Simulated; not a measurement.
## Charge state +1 of Ni_Al in Al2O3 (R-3c)

Wanted: the geometry of Ni_Al at charge +1 in Al2O3 (R-3c), and the states that it brings. We take a cell of 80 host atoms with 1 Al taken out and 1 Ni put in.

Program: an electronic-structure code. Level of theory: plane-wave PAW DFT, PBEsol; relaxation and single points of a defect supercell at fixed charge in a uniform background. Results are calculated unless marked as measured.

**1. Starting point**

The cell holds 80 atoms: 31 Al, 1 Ni and 48 O. Its edges and angles: a = 10.278 Å, b = 10.278 Å, c = 10.278 Å, α = 55.3°, β = 55.3°, γ = 55.3°. It derives from Al2O3 (space group R-3c). Nearest the centre at fractional (0.426, 0.426, 0.426): Ni2 at 0.00 Å, O49 at 1.86 Å, O20 at 1.86 Å, O26 at 1.86 Å, O47 at 1.97 Å, O25 at 1.97 Å, O18 at 1.97 Å, Al1 at 2.66 Å. The cell carries charge +1.

Screening for the image-charge correction: ε∞ = (3.29, 3.29, 3.26), ε0 = (9.66, 9.66, 11.75), from a response run on this crystal (DFPT, PBEsol) at that run's own cell.

The cell's shortest repeat is 9.5 Å.

The total moment is held at 2 μB.

**2. Relaxation, PBEsol**

Random displacements of about 0.05 Å break the site symmetry at the start, so that the relaxation can reach a distorted minimum if there is one. Forces are taken at one point at (¼, ¼, ¼). The cell holds 1 electron fewer than the neutral one, with a uniform background that keeps it neutral on the whole. The moment is locked at 2 μB to get this spin state; other moments, where tried, are runs of their own.

qp1_M2.relax/input.yaml

```yaml
crystal:
  lattice:
    - [4.77330533, 2.75586912, 8.67524507]
    - [-4.77330533, 2.75586912, 8.67524507]
    - [0.0, -5.51173823, 8.67524507]
  atoms:
    - { symbol: Al, position: [0.3239766, 0.3239766, 0.3239766] }
    - { symbol: Ni, position: [0.4260234, 0.4260234, 0.4260234], spin: 2.0 }
    - { symbol: Al, position: [0.0739766, 0.0739766, 0.0739766] }
    - { symbol: Al, position: [0.1760234, 0.1760234, 0.1760234] }
    - { symbol: O, position: [0.22208415, 0.02791585, 0.375] }
    - { symbol: O, position: [0.47208415, 0.125, 0.27791585] }
    - { symbol: O, position: [0.02791585, 0.375, 0.22208415] }
    - { symbol: O, position: [0.375, 0.22208415, 0.02791585] }
    - { symbol: O, position: [0.125, 0.27791585, 0.47208415] }
    - { symbol: O, position: [0.27791585, 0.47208415, 0.125] }
    - { symbol: Al, position: [0.3239766, 0.3239766, 0.8239766] }
    - { symbol: Al, position: [0.4260234, 0.4260234, 0.9260234] }
    - { symbol: Al, position: [0.0739766, 0.0739766, 0.5739766] }
    - { symbol: Al, position: [0.1760234, 0.1760234, 0.6760234] }
    - { symbol: O, position: [0.22208415, 0.02791585, 0.875] }
    - { symbol: O, position: [0.47208415, 0.125, 0.77791585] }
    - { symbol: O, position: [0.02791585, 0.375, 0.72208415] }
    - { symbol: O, position: [0.375, 0.22208415, 0.52791585] }
    - { symbol: O, position: [0.125, 0.27791585, 0.97208415] }
    - { symbol: O, position: [0.27791585, 0.47208415, 0.625] }
    - { symbol: Al, position: [0.3239766, 0.8239766, 0.3239766] }
    - { symbol: Al, position: [0.4260234, 0.9260234, 0.4260234] }
    - { symbol: Al, position: [0.0739766, 0.5739766, 0.0739766] }
    - { symbol: Al, position: [0.1760234, 0.6760234, 0.1760234] }
    - { symbol: O, position: [0.22208415, 0.52791585, 0.375] }
    - { symbol: O, position: [0.47208415, 0.625, 0.27791585] }
    - { symbol: O, position: [0.02791585, 0.875, 0.22208415] }
    - { symbol: O, position: [0.375, 0.72208415, 0.02791585] }
    - { symbol: O, position: [0.125, 0.77791585, 0.47208415] }
    - { symbol: O, position: [0.27791585, 0.97208415, 0.125] }
    - { symbol: Al, position: [0.3239766, 0.8239766, 0.8239766] }
    - { symbol: Al, position: [0.4260234, 0.9260234, 0.9260234] }
    - { symbol: Al, position: [0.0739766, 0.5739766, 0.5739766] }
    - { symbol: Al, position: [0.1760234, 0.6760234, 0.6760234] }
    - { symbol: O, position: [0.22208415, 0.52791585, 0.875] }
    - { symbol: O, position: [0.47208415, 0.625, 0.77791585] }
    - { symbol: O, position: [0.02791585, 0.875, 0.72208415] }
    - { symbol: O, position: [0.375, 0.72208415, 0.52791585] }
    - { symbol: O, position: [0.125, 0.77791585, 0.97208415] }
    - { symbol: O, position: [0.27791585, 0.97208415, 0.625] }
    - { symbol: Al, position: [0.8239766, 0.3239766, 0.3239766] }
    - { symbol: Al, position: [0.9260234, 0.4260234, 0.4260234] }
    - { symbol: Al, position: [0.5739766, 0.0739766, 0.0739766] }
    - { symbol: Al, position: [0.6760234, 0.1760234, 0.1760234] }
    - { symbol: O, position: [0.72208415, 0.02791585, 0.375] }
    - { symbol: O, position: [0.97208415, 0.125, 0.27791585] }
    - { symbol: O, position: [0.52791585, 0.375, 0.22208415] }
    - { symbol: O, position: [0.875, 0.22208415, 0.02791585] }
    - { symbol: O, position: [0.625, 0.27791585, 0.47208415] }
    - { symbol: O, position: [0.77791585, 0.47208415, 0.125] }
    - { symbol: Al, position: [0.8239766, 0.3239766, 0.8239766] }
    - { symbol: Al, position: [0.9260234, 0.4260234, 0.9260234] }
    - { symbol: Al, position: [0.5739766, 0.0739766, 0.5739766] }
    - { symbol: Al, position: [0.6760234, 0.1760234, 0.6760234] }
    - { symbol: O, position: [0.72208415, 0.02791585, 0.875] }
    - { symbol: O, position: [0.97208415, 0.125, 0.77791585] }
    - { symbol: O, position: [0.52791585, 0.375, 0.72208415] }
    - { symbol: O, position: [0.875, 0.22208415, 0.52791585] }
    - { symbol: O, position: [0.625, 0.27791585, 0.97208415] }
    - { symbol: O, position: [0.77791585, 0.47208415, 0.625] }
    - { symbol: Al, position: [0.8239766, 0.8239766, 0.3239766] }
    - { symbol: Al, position: [0.9260234, 0.9260234, 0.4260234] }
    - { symbol: Al, position: [0.5739766, 0.5739766, 0.0739766] }
    - { symbol: Al, position: [0.6760234, 0.6760234, 0.1760234] }
    - { symbol: O, position: [0.72208415, 0.52791585, 0.375] }
    - { symbol: O, position: [0.97208415, 0.625, 0.27791585] }
    - { symbol: O, position: [0.52791585, 0.875, 0.22208415] }
    - { symbol: O, position: [0.875, 0.72208415, 0.02791585] }
    - { symbol: O, position: [0.625, 0.77791585, 0.47208415] }
    - { symbol: O, position: [0.77791585, 0.97208415, 0.125] }
    - { symbol: Al, position: [0.8239766, 0.8239766, 0.8239766] }
    - { symbol: Al, position: [0.9260234, 0.9260234, 0.9260234] }
    - { symbol: Al, position: [0.5739766, 0.5739766, 0.5739766] }
    - { symbol: Al, position: [0.6760234, 0.6760234, 0.6760234] }
    - { symbol: O, position: [0.72208415, 0.52791585, 0.875] }
    - { symbol: O, position: [0.97208415, 0.625, 0.77791585] }
    - { symbol: O, position: [0.52791585, 0.875, 0.72208415] }
    - { symbol: O, position: [0.875, 0.72208415, 0.52791585] }
    - { symbol: O, position: [0.625, 0.77791585, 0.97208415] }
    - { symbol: O, position: [0.77791585, 0.97208415, 0.625] }
  host:
    repeats: [2, 2, 2]
    atoms:
      - { symbol: Al, position: [0.6479532, 0.6479532, 0.6479532] }
      - { symbol: Al, position: [0.8520468, 0.8520468, 0.8520468] }
      # ... 8 more atoms of the perfect host
total_charge: 1
basis:
  ecutwfc: 420
  xc_grid: 2
hamiltonian:
  xc: pbesol
  pseudopotentials: { kind: paw, paw: { folder: soft_1 }, xc_functional: pbe }
kpoints:
  mp_grid: { grid: [1, 1, 1], shift: [0.25, 0.25, 0.25] }
magnetization:
  spin_polarized: true
  initial_magnetization: 2
  spin_locking: { lock_magnetization: hard }
scf:
  occupations: { method: fixed }
  max_iter: 80
output:
  forces: true
  charged_corrections:
    epsilon: [3.29, 3.29, 3.26]
    static_epsilon: [9.66, 9.66, 11.75]
    defect_position: [0.426023, 0.426023, 0.426023]
relax:
  f_tol: 0.02
  max_steps: 80
  random_displacement: { amplitude: 0.05, seed: 1795 }
checkpoint:
  write: "../qp1_M2.relax.run"
  compress: false
  write_wavefunctions: true
  write_every: 100000
```

Command:

```sh
$ dft run input.yaml --threads 4 --pin off --max-ram 15073MiB --backend cpu --events-out ev --progress --plain --runs-dir out
```

Numbers of over 12 decimals in the logs are rounded to 6 here.

What it wrote:

```text
[... repeated set-up lines and file paths are left out, and long positions are rounded to six places ...]
Engine: dft, aarch64-unknown-linux-gnu
Pseudopotentials: kind: paw
Pseudopotential: Al, paw, valence charge 3, recommended cutoff 420 eV (normal), soft_1/Al.paw
Pseudopotential: Ni, paw, valence charge 18, recommended cutoff 420 eV (normal), soft_1/Ni.paw
Pseudopotential: O, paw, valence charge 6, recommended cutoff 420 eV (normal), soft_1/O.paw
Functional definition: PBEsol
  exchange = pbesol_x
  correlation = pbesol_c
Crystal: 80 atoms, lattice volume = 684.717 Å³
Basis set: ecut = 420 eV, 13355 PW (Γ), exchange–correlation on 144×144×144 points (8 copies of the dense FFT grid, shifted against one another)
Bands: 280, of which v1, the nominal top of the filled ones, is band 199 counted from 1 (198 counted from 0)
Symmetry: 1 space group operations
k-points: 1
Non-local potential: Al, projectors of the file, l = 0: 2, l = 1: 2, l = 2: 1
Non-local potential: Ni, projectors of the file, l = 0: 3, l = 1: 2, l = 2: 3, l = 3: 1
Non-local potential: O, projectors of the file, l = 0: 2, l = 1: 2, l = 2: 1
PAW form: soft (Blöchl's): semilocal exchange-correlation on the pseudo side does not see the compensation charge
PAW frozen core: Al, regenerated for the run's functional, and the local potential with it (the file was generated under x = pbe(κ = 0.804, μ = 0.219515), c = pbe(β = 0.066725))
PAW frozen core: Ni, regenerated for the run's functional, and the local potential with it (the file was generated under x = pbe(κ = 0.804, μ = 0.219515), c = pbe(β = 0.066725))
PAW frozen core: O, regenerated for the run's functional, and the local potential with it (the file was generated under x = pbe(κ = 0.804, μ = 0.219515), c = pbe(β = 0.066725))
PAW one-centre angular grid: Al, 110 points (default); XC on 64 Gauss nodes
PAW one-centre angular grid: Ni, 590 points (default); XC on 64 Gauss nodes
PAW one-centre angular grid: O, 110 points (default); XC on 64 Gauss nodes
Initial density: superposition of atomic densities (chi_scale 0.1, normalization cell, long waves kept (reshape's long-wave potential 0.53 eV rms))
Starting moments: Σ|m| = 2 μB on 1 of 80 sites
Initial wavefunctions: pseudopotential atomic-orbital guess
Functional: x = pbesol(κ = 0.804, μ = 0.123457), c = pbesol(β = 0.046)
SCF iter   1: F=—  HF=-49161.416785 eV  |F-HF|=—  |Δ(HF+E_count)|=         —  Δρ=1.19e-1 (↑6.79e-2 ↓1.19e-1)  dr2=2.38e2  dr2_m=8.35e0  M=2.000 μB ∫|m|=2.094 μB  β_m=0.30  ethr=3.10e-3  ⟨swp⟩=4.5  Hψ=1683  notcnv=0  defer=156
preconditioner: auto → Resta (q_TF=auto, 2.492 Å⁻¹)  ε∞=3.4  [insulator: Δε(μ)=0.040 eV  Ē_g=18.168 eV  n_scr=174 (ndim 8)  ℏωp=28.0 eV  f_vac=0.000  ε∞_Penn≈3.4]
spin=Collinear: Resta preconditioning applied to the charge; magnetization (m = ρ↑ − ρ↓) channel mixes plain (no charge-response kernel on spin).
SCF iter   2: F=—  HF=-49121.667792 eV  |F-HF|=—  |Δ(HF+E_count)|=    3.97e1  Δρ=5.44e-2 (↑4.39e-2 ↓5.44e-2)  dr2=4.89e1  dr2_m=6.20e-1  M=2.000 μB ∫|m|=2.142 μB  β_m=0.29  ethr=3.10e-3  ⟨swp⟩=4.0  Hψ=1392  notcnv=0  defer=157
SCF iter   3: F=—  HF=-49115.556324 eV  |F-HF|=—  |Δ(HF+E_count)|=    6.11e0  Δρ=4.61e-2 (↑2.42e-2 ↓4.61e-2)  dr2=2.96e1  dr2_m=1.81e0  M=2.000 μB ∫|m|=2.100 μB  β_m=0.32  ethr=3.10e-3  ⟨swp⟩=5.0  Hψ=987  notcnv=0  defer=157
SCF iter   4: F=—  HF=-49111.848893 eV  |F-HF|=—  |Δ(HF+E_count)|=    3.71e0  Δρ=3.26e-2 (↑2.12e-2 ↓3.26e-2)  dr2=1.23e1  dr2_m=6.25e-1  M=2.000 μB ∫|m|=2.145 μB  β_m=0.30  ethr=3.10e-3  ⟨swp⟩=3.0  Hψ=931  notcnv=0  defer=157
SCF iter   5: F=—  HF=-49111.117810 eV  |F-HF|=—  |Δ(HF+E_count)|=   7.31e-1  Δρ=2.33e-2 (↑1.58e-2 ↓2.33e-2)  dr2=5.89e0  dr2_m=4.72e-1  M=2.000 μB ∫|m|=2.111 μB  β_m=0.40  ethr=3.10e-3  ⟨swp⟩=2.0  Hψ=495  notcnv=0  defer=155
SCF iter   6: F=—  HF=-49111.092531 eV  |F-HF|=—  |Δ(HF+E_count)|=   2.53e-2  Δρ=1.61e-2 (↑1.37e-2 ↓1.61e-2)  dr2=2.75e0  dr2_m=6.49e-1  M=2.000 μB ∫|m|=2.139 μB  β_m=0.36  ethr=1.48e-3  ⟨swp⟩=2.5  Hψ=696  notcnv=0  defer=157
SCF iter   7: F=—  HF=-49110.999671 eV  |F-HF|=—  |Δ(HF+E_count)|=   9.29e-2  Δρ=1.28e-2 (↑1.28e-2 ↓1.20e-2)  dr2=1.86e0  dr2_m=3.10e-1  M=2.000 μB ∫|m|=2.147 μB  β_m=0.31  ethr=6.92e-4  ⟨swp⟩=2.0  Hψ=494  notcnv=0  defer=157
SCF iter   8: F=—  HF=-49110.908467 eV  |F-HF|=—  |Δ(HF+E_count)|=   9.12e-2  Δρ=1.06e-2 (↑1.06e-2 ↓6.00e-3)  dr2=4.65e-1  dr2_m=2.17e-1  M=2.000 μB ∫|m|=2.099 μB  β_m=0.56  ethr=4.67e-4  ⟨swp⟩=2.0  Hψ=409  notcnv=0  defer=157
SCF iter   9: F=—  HF=-49110.921404 eV  |F-HF|=—  |Δ(HF+E_count)|=   1.29e-2  Δρ=1.39e-2 (↑7.61e-3 ↓1.39e-2)  dr2=1.87e0  dr2_m=3.74e-1  M=2.000 μB ∫|m|=2.136 μB  β_m=0.46  ethr=1.17e-4  ⟨swp⟩=3.0  Hψ=808  notcnv=0  defer=158  recentre
SCF iter  10: F=—  HF=-49110.866899 eV  |F-HF|=—  |Δ(HF+E_count)|=   5.45e-2  Δρ=4.98e-3 (↑4.98e-3 ↓3.58e-3)  dr2=1.48e-1  dr2_m=5.68e-2  M=2.000 μB ∫|m|=2.139 μB  β_m=0.40  ethr=1.17e-4  ⟨swp⟩=2.0  Hψ=410  notcnv=0  defer=158
SCF iter  11: F=—  HF=-49110.873943 eV  |F-HF|=—  |Δ(HF+E_count)|=   7.04e-3  Δρ=7.74e-3 (↑7.74e-3 ↓4.51e-3)  dr2=3.48e-1  dr2_m=1.10e-1  M=2.000 μB ∫|m|=2.113 μB  β_m=0.35  ethr=3.71e-5  ⟨swp⟩=2.0  Hψ=579  notcnv=0  defer=158
[...]
relax step   6: F+E_penalty+E_count = -49112.83050794 eV  Δ(F+E_penalty+E_count) = -8.350e-2 eV  max|allowed force component| = 4.545e-1 eV/Å  Δτ_max = 0.0637 Å  (16 SCF iters, accepted)
relax step   7: F+E_penalty+E_count = -49112.89750915 eV  Δ(F+E_penalty+E_count) = -6.700e-2 eV  max|allowed force component| = 2.331e-1 eV/Å  Δτ_max = 0.0414 Å  (8 SCF iters, dr2 threshold 2.10e-5 eV, accepted)
relax step   8: F+E_penalty+E_count = -49112.74451969 eV  Δ(F+E_penalty+E_count) = +1.530e-1 eV  max|allowed force component| = 9.197e-1 eV/Å  Δτ_max = 0.1500 Å  (10 SCF iters, dr2 threshold 1.43e-5 eV, rejected (line search))
relax step   9: F+E_penalty+E_count = -49112.90038570 eV  Δ(F+E_penalty+E_count) = -2.877e-3 eV  max|allowed force component| = 2.538e-1 eV/Å  Δτ_max = 0.0423 Å  (13 SCF iters, accepted)
relax step  10: F+E_penalty+E_count = -49112.91908289 eV  Δ(F+E_penalty+E_count) = -1.870e-2 eV  max|allowed force component| = 1.755e-2 eV/Å  Δτ_max = 0.0195 Å  (7 SCF iters, dr2 threshold 1.70e-5 eV, accepted)
relax step  11: F+E_penalty+E_count = -49112.91908501 eV  Δ(F+E_penalty+E_count) = -2.119e-6 eV  max|allowed force component| = 1.774e-2 eV/Å  Δτ_max = 0.0000 Å  (5 SCF iters, accepted)
[...]
relax step  12: F+E_penalty+E_count = -49112.91928606 eV  Δ(F+E_penalty+E_count) = -2.011e-4 eV  max|allowed force component| = 1.304e-2 eV/Å  Δτ_max = 0.0019 Å  (8 SCF iters, accepted)
NSCF: frozen V_eff on 1 k-points
the band table was solved once a step of the walk had ended and its energy, with any forces and stress, was formed, with the checks that follow a solve (2860 applications of the Hamiltonian). They found nothing against the state; [...]
SCF converged after 8 iterations
Stability checked in part: among states of this total moment the steps that led to this state did not find it unstable. No probe was made; neither looks for a lower state of another moment (fixed_total_moment; see scf.lower_state_search)
Magnetization: 2.0000 μB (200.0000 up, 198.0000 down)
Absolute magnetization: 2.2283 μB (∫|ρ↑−ρ↓|, with the PAW one-centre terms)
Spin contamination: 0.0161 ħ² per cell (⟨S²⟩ above its minimum at these occupations)
Per-site moments (μB) at R_I (Å): [(-0.00023796, 0.761694), (1.064672, 0.771973), (5.811219501980786e-5, 0.766819), [... 77 left out ...]
Free energy (F): -49112.919286 eV
Harris-Foulkes:  -49112.919286 eV  (|F-HF|=1.12e-8)
Internal energy: -49112.919286 eV  (E = F + TS)
E sigma→0 (E₀):  -49112.919286 eV
Fermi energy:    8.149852 (↑ 8.539019, ↓ 7.624061) eV
--- Per-component energies (eV) ---
  E_band       = -9.583254
  E_kinetic    = 9372.454017
  E_local      = -21030.255531  (includes V_loc(G=0)·N_el)
  E_nonlocal   = 2697.976631
  E_hartree    = 8627.469325
  E_xc         = -4739.314896
  E_vxc        = -5510.251853  (∫ρ·V_xc dr)
  E_paw        = -23329.957587  (= ΣΔE_a)
  E_vpaw       = -2794.490672  (= ΣTr[D̂ρ^β])
  E_aug_tail   = 0.038846  (compensation charges beyond the density's cutoff)
  E_ewald      = -20713.814511
  E_core_change = 2.484420  (= ΣΔE_core)
  E_smearing   = -0.000000  (= −TS)
  E_closure    = -0.000000  (closes the sum)
  E_deformation_potential = 18.628271  (in the stress; not in F)
  Σ components = -49112.919286   (vs F -49112.919286, Δ=0.00e0)
--- Forces (eV/Å), atoms counted from 1 ---
  atom   1  Al    -0.00868397     0.00227664    -0.01304326
  atom   2  Ni     0.00529654     0.00019330     0.01159856
  [... 15 atoms left out ...]
  atom  18  O     -0.00732158     0.00330046     0.00669441
  [... 1 atom left out ...]
  atom  20  O     -0.00153120     0.00313618    -0.00031506
  [... 4 atoms left out ...]
  atom  25  O     -0.00411220     0.00226244    -0.00704856
  atom  26  O     -0.00639765    -0.01238320    -0.01146934
  [... 20 atoms left out ...]
  atom  47  O      0.00082006    -0.00220928    -0.00089602
  [... 1 atom left out ...]
  atom  49  O      0.01006059    -0.00192573     0.00223138
  [... 3 atoms left out ...]
  atom  53  Al     0.00699027     0.00037196     0.00372588
  [... 9 atoms left out ...]
  atom  63  Al     0.00406235     0.00065674    -0.00278359
  [... 17 atoms left out ...]
  max |Σ_I F_I| component: 3.43e-5 eV/Å
--- Charged-cell corrections in eV (Makov–Payne, q = +1.000 e, ε = [9.660, 9.660, 11.750]) ---
  F (periodic)     = -49112.919286  (uncorrected; the corrections below are reported, never added to it)
  E_corr1          = +0.228800  (monopole, q²α_M/2ε̄L, of the cell on which ε is isotropic)
  F Makov-Payne    = -49112.690486  (F + E_corr1; no measured alignment; for a localised charge, not one spread in a band: unchecked)
  no potential alignment in this run, which stands beside a crystal: run the host's input off dft write-host-input, and read the two finished runs by dft place-levels (neither reads a slab, a wire or a sheet, whose cell leaves a vacuum)
--- Band table (eV) ---
  k-point 0 ↑: bands = ["-96.5932", "-57.2408", "-57.2366", "-56.7388", [... 272 left out ...] "20.5404", "20.7479", "20.7657", "20.7838"]
  k-point 0 ↓: bands = ["-95.1970", "-56.0922", "-55.5439", "-55.5091", [... 272 left out ...] "20.5513", "20.7589", "20.7800", "20.7977"]
--- Relaxed structure (12 steps of the walk, 10 accepted, 0 SCFs on fresh bases) ---
  F+E_penalty+E_count = -49112.91928606 eV   max|allowed force component| = 1.304e-2 eV/Å
  atoms:
    - { symbol: Al, position: [0.321781, 0.322181, 0.324959] }
    - { symbol: Ni, position: [0.425663, 0.426226, 0.421738] }
    [... 15 atoms left out ...]
    - { symbol: O, position: [0.375332, 0.216500, 0.527868] }
    [... 1 atom left out ...]
    - { symbol: O, position: [0.278732, 0.470908, 0.623544] }
    [... 4 atoms left out ...]
    - { symbol: O, position: [0.216541, 0.525872, 0.376929] }
    - { symbol: O, position: [0.467648, 0.628744, 0.276565] }
    [... 20 atoms left out ...]
    - { symbol: O, position: [0.527212, 0.377794, 0.223118] }
    [... 1 atom left out ...]
    - { symbol: O, position: [0.627810, 0.275786, 0.472421] }
    [... 3 atoms left out ...]
    - { symbol: Al, position: [0.574165, 0.072439, 0.575467] }
    [... 9 atoms left out ...]
    - { symbol: Al, position: [0.577108, 0.576620, 0.070629] }
    [... 17 atoms left out ...]
```

The job ended after 5.8 min (4 threads of Arm Neoverse V1, shared host; peak memory 2.4 GiB; 23 min of CPU time).

Relaxation path:

```csv
step,energy less that of the first step (eV),largest force component (eV/Å)
1,0.0000,1.6479
2,-1.1901,1.0022
3,-1.2331,1.8081
4,-1.8797,0.5770
5,-1.7519,0.9967
6,-1.9632,0.4545
7,-2.0302,0.2331
8,-1.8772,0.9197
9,-2.0331,0.2538
10,-2.0518,0.0176
11,-2.0518,0.0177
12,-2.0520,0.0130
```

Relaxation steps 5, 8 were tried and not accepted.

The atoms that moved most (Å, from the sites as typed, ahead of the random displacement, the mean shift of all atoms taken out):

```csv
atom,dx,dy,dz,length
O25,-0.017,-0.034,-0.055,0.067
O18,0.028,-0.017,-0.052,0.062
Al64,0.007,0.044,0.036,0.057
Ni2,-0.003,0.020,-0.045,0.049
O26,-0.040,0.003,-0.024,0.046
Al21,-0.032,-0.005,0.027,0.043
Al1,-0.002,-0.019,-0.032,0.038
O65,-0.022,0.001,-0.028,0.036
```

The largest force component ends at 0.0130 eV/Å, within the tolerance of 0.02 eV/Å. The energy fell by 2.05 eV, counted from the randomly displaced start.

Neighbours of Ni2 at the end:

```csv
atom,distance (Å)
O26,1.871
O20,1.878
O49,1.908
O47,1.910
O25,1.992
O18,2.014
Al1,2.644
Al63,2.800
Al33,2.808
Al53,2.819
```

(Continued in part 2 of 2.)

[Logs are printed without paths, hosts, clocks, repeated set-up lines and the standing remarks that a program may print on its own settings, such as how far it seeks lower states.]

[Hosts, paths, dates, database ids (printed as entryN), source tags and the programs' standing remarks are cut or masked in the printed files.]

[A defect's name tells the site on which it was built; relaxed atoms can leave that site.]

[For some hosts the program warned that the k-mesh of the response run may be too coarse for force constants and the static dielectric constant; such warnings are not shown here.]
